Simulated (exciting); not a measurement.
**SrHfO3: the Sr L₃ edge from the Bethe–Salpeter equation**

Wanted: the near-edge spectrum and the bound core excitons at the Sr L₃ edge of SrHfO3.

Calculated with exciting sodium; X-ray absorption, core-level Bethe-Salpeter equation, exchange and statically screened direct term, Tamm-Dancoff, all-electron LAPW+lo LDA.

Most raw output is cut from this account.

## 1. The starting structure

Symmetry: Pm-3m, No. 221, cubic system. The conventional cell has a = 4.114 Å, b = 4.114 Å, c = 4.114 Å, α = 90.00°, β = 90.00°, γ = 90.00°. Nearest to Hf lie 6 O at 2.06 Å. Nearest to Sr lie 12 O at 2.91 Å. Nearest to O lie 2 Hf at 2.06 Å and 4 Sr at 2.91 Å. Farther neighbours and most contacts between anions are not listed.

Structure file:

```
Hf Sr O
1.0
     4.11380    0.00000    0.00000
     0.00000    4.11380    0.00000
     0.00000    0.00000    4.11380
Hf Sr O
1 1 3
Direct
  0.00000 0.00000 0.00000
  0.50000 0.50000 0.50000
  0.00000 0.00000 0.50000
  0.00000 0.50000 0.00000
  0.50000 0.00000 0.00000
```

Differences between curves are given as r.m.s. difference over r.m.s. height.

## 2. Ground state

The species files are the program's own, with muffin-tin radii set in the input.

input.xml reads:

```
<input>
  <title>SrHfO3</title>
  <structure speciespath="." autormt="false" epslat="1.0e-5">
    <crystal>
      <basevect>7.7739553301 0.0000000000 0.0000000000</basevect>
      <basevect>0.0000000000 7.7739553301 0.0000000000</basevect>
      <basevect>0.0000000000 0.0000000000 7.7739553301</basevect>
    </crystal>
    <species speciesfile="Hf.xml" rmt="2.186">
      <atom coord="0.0000000000 0.0000000000 0.0000000000"/>
    </species>
    <species speciesfile="Sr.xml" rmt="2.404">
      <atom coord="0.5000000000 0.5000000000 0.5000000000"/>
    </species>
    <species speciesfile="O.xml" rmt="1.585">
      <atom coord="0.0000000000 0.0000000000 0.5000000000"/>
      <atom coord="0.0000000000 0.5000000000 0.0000000000"/>
      <atom coord="0.5000000000 0.0000000000 0.0000000000"/>
    </species>
  </structure>
  <groundstate do="fromscratch" xctype="LDA_PW" ngridk="4 4 4" rgkmax="7" gmaxvr="14" nempty="8" swidth="0.001" maxscl="100" epsengy="1e-5"/>
</input>
```

On the command line:

```console
$ OMP_NUM_THREADS=1 mpirun -n 2 exciting
```

Run time: 1.7 min. Hardware: 2 MPI ranks of Arm Neoverse V1, shared host.

The warnings file holds hints only, no warning.

The mesh shows a gap of 3.63 eV. Core levels (Dirac, from the valence top):

| atom | level | energy (eV) |
| --- | --- | --- |
| Sr | 2s1/2 | -2146.2 |
| Sr | 2p1/2 | -1954.0 |
| Sr | 2p3/2 | -1885.8 |
| Sr | 3s1/2 | -324.7 |
| Sr | 3p1/2 | -254.9 |
| Sr | 3p3/2 | -244.4 |
| Sr | 3d3/2 | -121.4 |
| Sr | 3d5/2 | -119.6 |

## 3. A richer basis for the empty states

Each species file gets more local orbitals, built from u and its energy derivative at 0.15 Ha and u at 0.9 Ha.

input.xml is that of step 2.

SPECIES.xml, added lines reads:

```
<lo l="L">  <!-- L = 0, 1, 2, and 3 from Cs on -->
  <wf matchingOrder="0" trialEnergy="0.1500" searchE="false"/>
  <wf matchingOrder="1" trialEnergy="0.1500" searchE="false"/>
  <wf matchingOrder="0" trialEnergy="0.9000" searchE="false"/>
</lo>
```

On the command line:

```console
$ OMP_NUM_THREADS=1 mpirun -n 2 exciting
```

Elapsed: 1.7 min, on 2 MPI ranks.

Against the first ground state the total energy moves by -7 meV an atom and the gap by 0.00 eV.

## 4. Screening, kernels and BSE for Sr atom 2

The absorber has 12 O at 2.91 Å (cuboctahedral, site symmetry m-3m).

input.xml, as its differences from that of step 3:

```diff
@@ -20,3 +20,19 @@
   </structure>
-  <groundstate do="fromscratch" xctype="LDA_PW" ngridk="4 4 4" rgkmax="7" gmaxvr="14" nempty="8" swidth="0.001" maxscl="100" epsengy="1e-5"/>
+  <groundstate do="skip" xctype="LDA_PW" ngridk="4 4 4" rgkmax="7" gmaxvr="14" nempty="8" swidth="0.001" maxscl="100" epsengy="1e-5"/>
+  <xs xstype="BSE" ngridk="3 3 3" ngridq="3 3 3" vkloff="0.097 0.273 0.493" rgkmax="7" nempty="39" gqmax="3" lmaxapwwf="5" lmaxemat="3" broad="0.02536" tevout="true">
+    <energywindow intv="68.993 70.610" points="439"/>
+    <screening screentype="full" nempty="61"/>
+    <BSE xas="true" xasspecies="2" xasatom="1" xasedge="L3" bsetype="singlet" nstlxas="1 35"/>
+    <qpointset>
+      <qpoint>0 0 0</qpoint>
+    </qpointset>
+    <plan>
+      <doonly task="xsgeneigvec"/>
+      <doonly task="writepmatxs"/>
+      <doonly task="scrgeneigvec"/>
+      <doonly task="scrwritepmat"/>
+      <doonly task="screen"/>
+      <doonly task="scrcoulint"/>
+    </plan>
+  </xs>
 </input>
```

input.xml for the exchange start (cutoff and plan only) reads:

```
  gqmax="2"
  <plan>
    <doonly task="exccoulint"/>
  </plan>
```

input.xml for the last start (plan only) reads:

```
  <plan>
    <doonly task="bse"/>
  </plan>
```

On the command line:

```console
$ OMP_NUM_THREADS=1 mpirun -n 2 exciting
$ OMP_NUM_THREADS=1 mpirun -n 2 exciting
$ OMP_NUM_THREADS=2 exciting
```

The job ended after 17 min (2 MPI ranks).

Wall time by task: xsgeneigvec 20 s, writepmatxs 12 s, scrgeneigvec 16 s, scrwritepmat 6.3 s, screen 78 s, scrcoulint 3.5 min, exccoulint 10 min, bse 55 s.

The Sr L₃ spectrum of Sr atom 2 (energy from the Kohn–Sham onset, core level to the lowest empty state found on the meshes used, 1889.40 eV; the ground-state mesh sets it, and the shifted mesh has its lowest transition 0.34 eV above it; Im ε scaled to the maximum of the singlet run; cut below the end of the band set):

| E (eV) | Im ε |
| --- | --- |
| -6.5 | 0.02 |
| -6.0 | 0.03 |
| -5.5 | 0.03 |
| -5.0 | 0.04 |
| -4.5 | 0.05 |
| -4.0 | 0.07 |
| -3.5 | 0.11 |
| -3.0 | 0.17 |
| -2.5 | 0.31 |
| -2.0 | 0.62 |
| -1.5 | 0.99 |
| -1.0 | 0.77 |
| -0.5 | 0.43 |
| 0.0 | 0.28 |
| 0.5 | 0.20 |
| 1.0 | 0.15 |
| 1.5 | 0.13 |
| 2.0 | 0.11 |
| 2.5 | 0.10 |
| 3.0 | 0.09 |
| 3.5 | 0.08 |
| 4.0 | 0.07 |
| 4.5 | 0.06 |
| 5.0 | 0.05 |
| 5.5 | 0.04 |
| 6.0 | 0.04 |
| 6.5 | 0.04 |
| 7.0 | 0.04 |
| 7.5 | 0.04 |
| 8.0 | 0.05 |
| 8.5 | 0.05 |
| 9.0 | 0.06 |
| 9.5 | 0.07 |
| 10.0 | 0.08 |
| 10.5 | 0.09 |
| 11.0 | 0.10 |
| 11.5 | 0.11 |
| 12.0 | 0.11 |
| 12.5 | 0.09 |
| 13.0 | 0.08 |
| 13.5 | 0.08 |
| 14.0 | 0.07 |
| 14.5 | 0.07 |
| 15.0 | 0.08 |
| 15.5 | 0.09 |
| 16.0 | 0.11 |
| 16.5 | 0.13 |
| 17.0 | 0.13 |
| 17.5 | 0.13 |
| 18.0 | 0.11 |
| 18.5 | 0.10 |
| 19.0 | 0.09 |
| 19.5 | 0.08 |
| 20.0 | 0.07 |
| 20.5 | 0.06 |
| 21.0 | 0.06 |
| 21.5 | 0.07 |
| 22.0 | 0.07 |
| 22.5 | 0.07 |

Maxima (height): -1.4 eV (1.00) and 17.2 eV (0.14).

The Hamiltonian has 3780 rows. The lowest groups of eigenvalues and the brightest ones, on the scale above (the program counts from the shifted mesh's onset, 0.34 eV higher). Core spinors bring spin-forbidden partners, so dark means forbidden by spin or by symmetry, and the shifted mesh splits states that symmetry would keep together:

```csv
energy (eV),states within 10 meV,relative strength
-1.589,2,0.67
-1.577,4,0.77
-1.561,2,0.035
-1.326,2,0.66
-1.315,3,0.19
-1.304,3,1.00
-1.291,4,0.20
-0.194,4,0.083
```

## 5. Independent particles

input.xml, as its differences from that of step 4:

```diff
@@ -24,3 +24,3 @@
     <screening screentype="full" nempty="61"/>
-    <BSE xas="true" xasspecies="2" xasatom="1" xasedge="L3" bsetype="singlet" nstlxas="1 35"/>
+    <BSE xas="true" xasspecies="2" xasatom="1" xasedge="L3" bsetype="IP" nstlxas="1 35"/>
     <qpointset>
@@ -29,8 +29,3 @@
     <plan>
-      <doonly task="xsgeneigvec"/>
-      <doonly task="writepmatxs"/>
-      <doonly task="scrgeneigvec"/>
-      <doonly task="scrwritepmat"/>
-      <doonly task="screen"/>
-      <doonly task="scrcoulint"/>
+      <doonly task="bse"/>
     </plan>
```

On the command line:

```console
$ OMP_NUM_THREADS=2 exciting
```

Elapsed: 3 s, on 2 threads.

Maxima (height): 4.7 eV (0.45), 13.1 eV (0.13) and 20.0 eV (0.18). Against the singlet run the r.m.s. difference is 104 %. Moving the earlier curve by +5.8 eV leaves 48 %. The highest maximum lies at 4.7 eV (0.45), against -1.4 eV (1.00).

## 6. Exchange alone

input.xml, as its differences from that of step 5:

```diff
@@ -24,3 +24,3 @@
     <screening screentype="full" nempty="61"/>
-    <BSE xas="true" xasspecies="2" xasatom="1" xasedge="L3" bsetype="IP" nstlxas="1 35"/>
+    <BSE xas="true" xasspecies="2" xasatom="1" xasedge="L3" bsetype="RPA" nstlxas="1 35"/>
     <qpointset>
```

On the command line:

```console
$ OMP_NUM_THREADS=2 exciting
```

It took 58 s on 2 threads.

Maxima (height): 4.8 eV (0.45), 13.1 eV (0.13) and 20.0 eV (0.18). The spectrum is that of the independent-particle run within 1 %.

## 7. A changed run

In this try the input is made faulty on purpose, to show what that does.

input.xml, as its differences from that of step 6:

```diff
@@ -21,6 +21,6 @@
   <groundstate do="skip" xctype="LDA_PW" ngridk="4 4 4" rgkmax="7" gmaxvr="14" nempty="8" swidth="0.001" maxscl="100" epsengy="1e-5"/>
-  <xs xstype="BSE" ngridk="3 3 3" ngridq="3 3 3" vkloff="0.097 0.273 0.493" rgkmax="7" nempty="39" gqmax="3" lmaxapwwf="5" lmaxemat="3" broad="0.02536" tevout="true">
+  <xs xstype="BSE" ngridk="3 3 3" ngridq="3 3 3" vkloff="0.097 0.273 0.493" rgkmax="7" nempty="5" gqmax="3" lmaxapwwf="5" lmaxemat="3" broad="0.02536" tevout="true">
     <energywindow intv="68.993 70.610" points="439"/>
     <screening screentype="full" nempty="61"/>
-    <BSE xas="true" xasspecies="2" xasatom="1" xasedge="L3" bsetype="RPA" nstlxas="1 35"/>
+    <BSE xas="true" xasspecies="2" xasatom="1" xasedge="L3" bsetype="singlet" nstlxas="1 1"/>
     <qpointset>
@@ -29,3 +29,4 @@
     <plan>
-      <doonly task="bse"/>
+      <doonly task="writepmatxs"/>
+      <doonly task="scrcoulint"/>
     </plan>
```

input.xml for the exchange start (cutoff and plan only) reads:

```
  gqmax="2"
  <plan>
    <doonly task="exccoulint"/>
  </plan>
```

input.xml for the last start (plan only) reads:

```
  <plan>
    <doonly task="bse"/>
  </plan>
```

On the command line:

```console
$ OMP_NUM_THREADS=1 mpirun -n 2 exciting
$ OMP_NUM_THREADS=1 mpirun -n 2 exciting
$ OMP_NUM_THREADS=2 exciting
```

The job ended after 1.8 min (2 MPI ranks).

Wall time by task: writepmatxs 11 s, scrcoulint 69 s, exccoulint 23 s, bse 2.4 s.

The input has a fault: far too few conduction bands in the BSE. The spectrum differs from the singlet run by 99 % r.m.s. The highest maximum lies at 1.6 eV (0.02), against -1.4 eV (1.00). The first bright state moves from -1.59 to -0.38 eV. Transitions to the missing bands are absent and can't mix into the lines that are left.

```csv
E (eV),first run,this run
-6.0,0.03,0.00
-5.0,0.04,0.00
-4.0,0.07,0.00
-3.0,0.17,0.00
-2.0,0.62,0.00
-1.0,0.77,0.00
0.0,0.28,0.01
1.0,0.15,0.01
2.0,0.11,0.01
3.0,0.09,0.00
4.0,0.07,0.00
5.0,0.05,0.00
6.0,0.04,0.00
7.0,0.04,0.00
8.0,0.05,0.00
9.0,0.06,0.00
10.0,0.08,0.00
11.0,0.10,0.00
12.0,0.11,0.00
13.0,0.08,0.00
14.0,0.07,0.00
15.0,0.08,0.00
16.0,0.11,0.00
17.0,0.13,0.00
18.0,0.11,0.00
19.0,0.09,0.00
20.0,0.07,0.00
21.0,0.06,0.00
22.0,0.07,0.00
```

## 8. Shipped basis

Changed against the first singlet run: added local orbitals (Ha) from 0.9 to none.

input.xml, as its differences from that of step 7:

```diff
@@ -21,6 +21,6 @@
   <groundstate do="skip" xctype="LDA_PW" ngridk="4 4 4" rgkmax="7" gmaxvr="14" nempty="8" swidth="0.001" maxscl="100" epsengy="1e-5"/>
-  <xs xstype="BSE" ngridk="3 3 3" ngridq="3 3 3" vkloff="0.097 0.273 0.493" rgkmax="7" nempty="5" gqmax="3" lmaxapwwf="5" lmaxemat="3" broad="0.02536" tevout="true">
+  <xs xstype="BSE" ngridk="3 3 3" ngridq="3 3 3" vkloff="0.097 0.273 0.493" rgkmax="7" nempty="39" gqmax="3" lmaxapwwf="5" lmaxemat="3" broad="0.02536" tevout="true">
     <energywindow intv="68.993 70.610" points="439"/>
     <screening screentype="full" nempty="61"/>
-    <BSE xas="true" xasspecies="2" xasatom="1" xasedge="L3" bsetype="singlet" nstlxas="1 1"/>
+    <BSE xas="true" xasspecies="2" xasatom="1" xasedge="L3" bsetype="singlet" nstlxas="1 35"/>
     <qpointset>
@@ -29,3 +29,7 @@
     <plan>
+      <doonly task="xsgeneigvec"/>
       <doonly task="writepmatxs"/>
+      <doonly task="scrgeneigvec"/>
+      <doonly task="scrwritepmat"/>
+      <doonly task="screen"/>
       <doonly task="scrcoulint"/>
```

input.xml for the exchange start (cutoff and plan only) reads:

```
  gqmax="2"
  <plan>
    <doonly task="exccoulint"/>
  </plan>
```

input.xml for the last start (plan only) reads:

```
  <plan>
    <doonly task="bse"/>
  </plan>
```

It took 18 min on 2 MPI ranks.

The spectrum differs from the singlet run by 16 % r.m.s. The highest maximum lies at -1.3 eV (0.89), against -1.4 eV (1.00). The first bright state moves from -1.59 to -1.48 eV. The linearised basis grows poor far above its energy parameter.

| E (eV) | first run | this run |
| --- | --- | --- |
| -6.0 | 0.03 | 0.02 |
| -5.0 | 0.04 | 0.03 |
| -4.0 | 0.07 | 0.06 |
| -3.0 | 0.17 | 0.14 |
| -2.0 | 0.62 | 0.47 |
| -1.0 | 0.77 | 0.77 |
| 0.0 | 0.28 | 0.28 |
| 1.0 | 0.15 | 0.15 |
| 2.0 | 0.11 | 0.11 |
| 3.0 | 0.09 | 0.09 |
| 4.0 | 0.07 | 0.06 |
| 5.0 | 0.05 | 0.04 |
| 6.0 | 0.04 | 0.04 |
| 7.0 | 0.04 | 0.03 |
| 8.0 | 0.05 | 0.04 |
| 9.0 | 0.06 | 0.05 |
| 10.0 | 0.08 | 0.06 |
| 11.0 | 0.10 | 0.07 |
| 12.0 | 0.11 | 0.08 |
| 13.0 | 0.08 | 0.06 |
| 14.0 | 0.07 | 0.06 |
| 15.0 | 0.08 | 0.05 |
| 16.0 | 0.11 | 0.07 |
| 17.0 | 0.13 | 0.09 |
| 18.0 | 0.11 | 0.09 |
| 19.0 | 0.09 | 0.08 |
| 20.0 | 0.07 | 0.06 |
| 21.0 | 0.06 | 0.05 |
| 22.0 | 0.07 | 0.05 |

## 9. The levels of theory side by side

| level | curve passes 0.15 (eV) | highest maximum (eV) | its height |
| --- | --- | --- | --- |
| IP | 1.9 | 4.7 | 0.45 |
| RPA | 1.9 | 4.8 | 0.45 |
| singlet | -3.1 | -1.4 | 1.00 |

```csv
E (eV),IP,RPA,singlet
-6.0,0.01,0.01,0.03
-5.0,0.01,0.01,0.04
-4.0,0.01,0.01,0.07
-3.0,0.01,0.01,0.17
-2.0,0.01,0.01,0.62
-1.0,0.02,0.02,0.77
0.0,0.04,0.04,0.28
1.0,0.07,0.07,0.15
2.0,0.17,0.17,0.11
3.0,0.30,0.30,0.09
4.0,0.38,0.38,0.07
5.0,0.43,0.43,0.05
6.0,0.20,0.20,0.04
7.0,0.11,0.11,0.04
8.0,0.08,0.08,0.05
9.0,0.07,0.07,0.06
10.0,0.07,0.07,0.08
11.0,0.08,0.08,0.10
12.0,0.09,0.09,0.11
13.0,0.13,0.13,0.08
14.0,0.11,0.11,0.07
15.0,0.10,0.10,0.08
16.0,0.09,0.09,0.11
17.0,0.11,0.11,0.13
18.0,0.14,0.14,0.11
19.0,0.16,0.16,0.09
20.0,0.18,0.18,0.07
21.0,0.14,0.14,0.06
22.0,0.12,0.12,0.07
```

## 10. Summary of results

| Quantity | Value |
| --- | --- |
| absorber and edge | Sr L₃, atom 2 |
| surroundings | 12 O at 2.91 Å (cuboctahedral, site symmetry m-3m) |
| first bright state | -1.59 eV from the Kohn–Sham onset, on this mesh |
| highest maximum | -1.4 eV |
| cost of the BSE run | 17 min on 2 MPI ranks of Arm Neoverse V1, shared host; the last task ran on as many threads |

What this shows: Is a core exciton bound? Yes on this mesh: the first bright state (over 5 % of the brightest) lies at -1.59 eV from the Kohn–Sham onset and at -1.93 eV from the lowest bare transition of its own mesh. Changing the added local orbitals (Ha) from 0.9 to none alters the spectrum by 16 % r.m.s. Exchange alone changes the independent-particle spectrum by 0.2 % r.m.s. Binding energies aren't converged on 27 k points, and fine structure above the first lines is partly noise of the mesh. The kernel cutoff is low for a compact core orbital, so the effect of exchange is a lower bound. The zero comes from the unshifted 4×4×4 ground-state mesh; it is exact only where the band minimum lies on that mesh. The conduction states carry no spin here, so the exchange coupling to the spinor core hole is only partly held. This core level is treated alone, with no coupling to its spin–orbit partner. The Kohn–Sham onset, 1889 eV, is no photon energy (tabulated edge of the element: 1940 eV): the scale needs a rigid shift. Bands and screening come from semilocal DFT, whose small gap overscreens. Vibrations and energy-dependent lifetimes are left out. The structure is a published determination, not relaxed.

[Logs are printed without paths, hosts, clocks, repeated set-up lines and the standing remarks that a program may print on its own settings, such as how far it seeks lower states.]

[Hosts, paths, dates, database ids (printed as entryN), source tags and the programs' standing remarks are cut or masked in the printed files.]
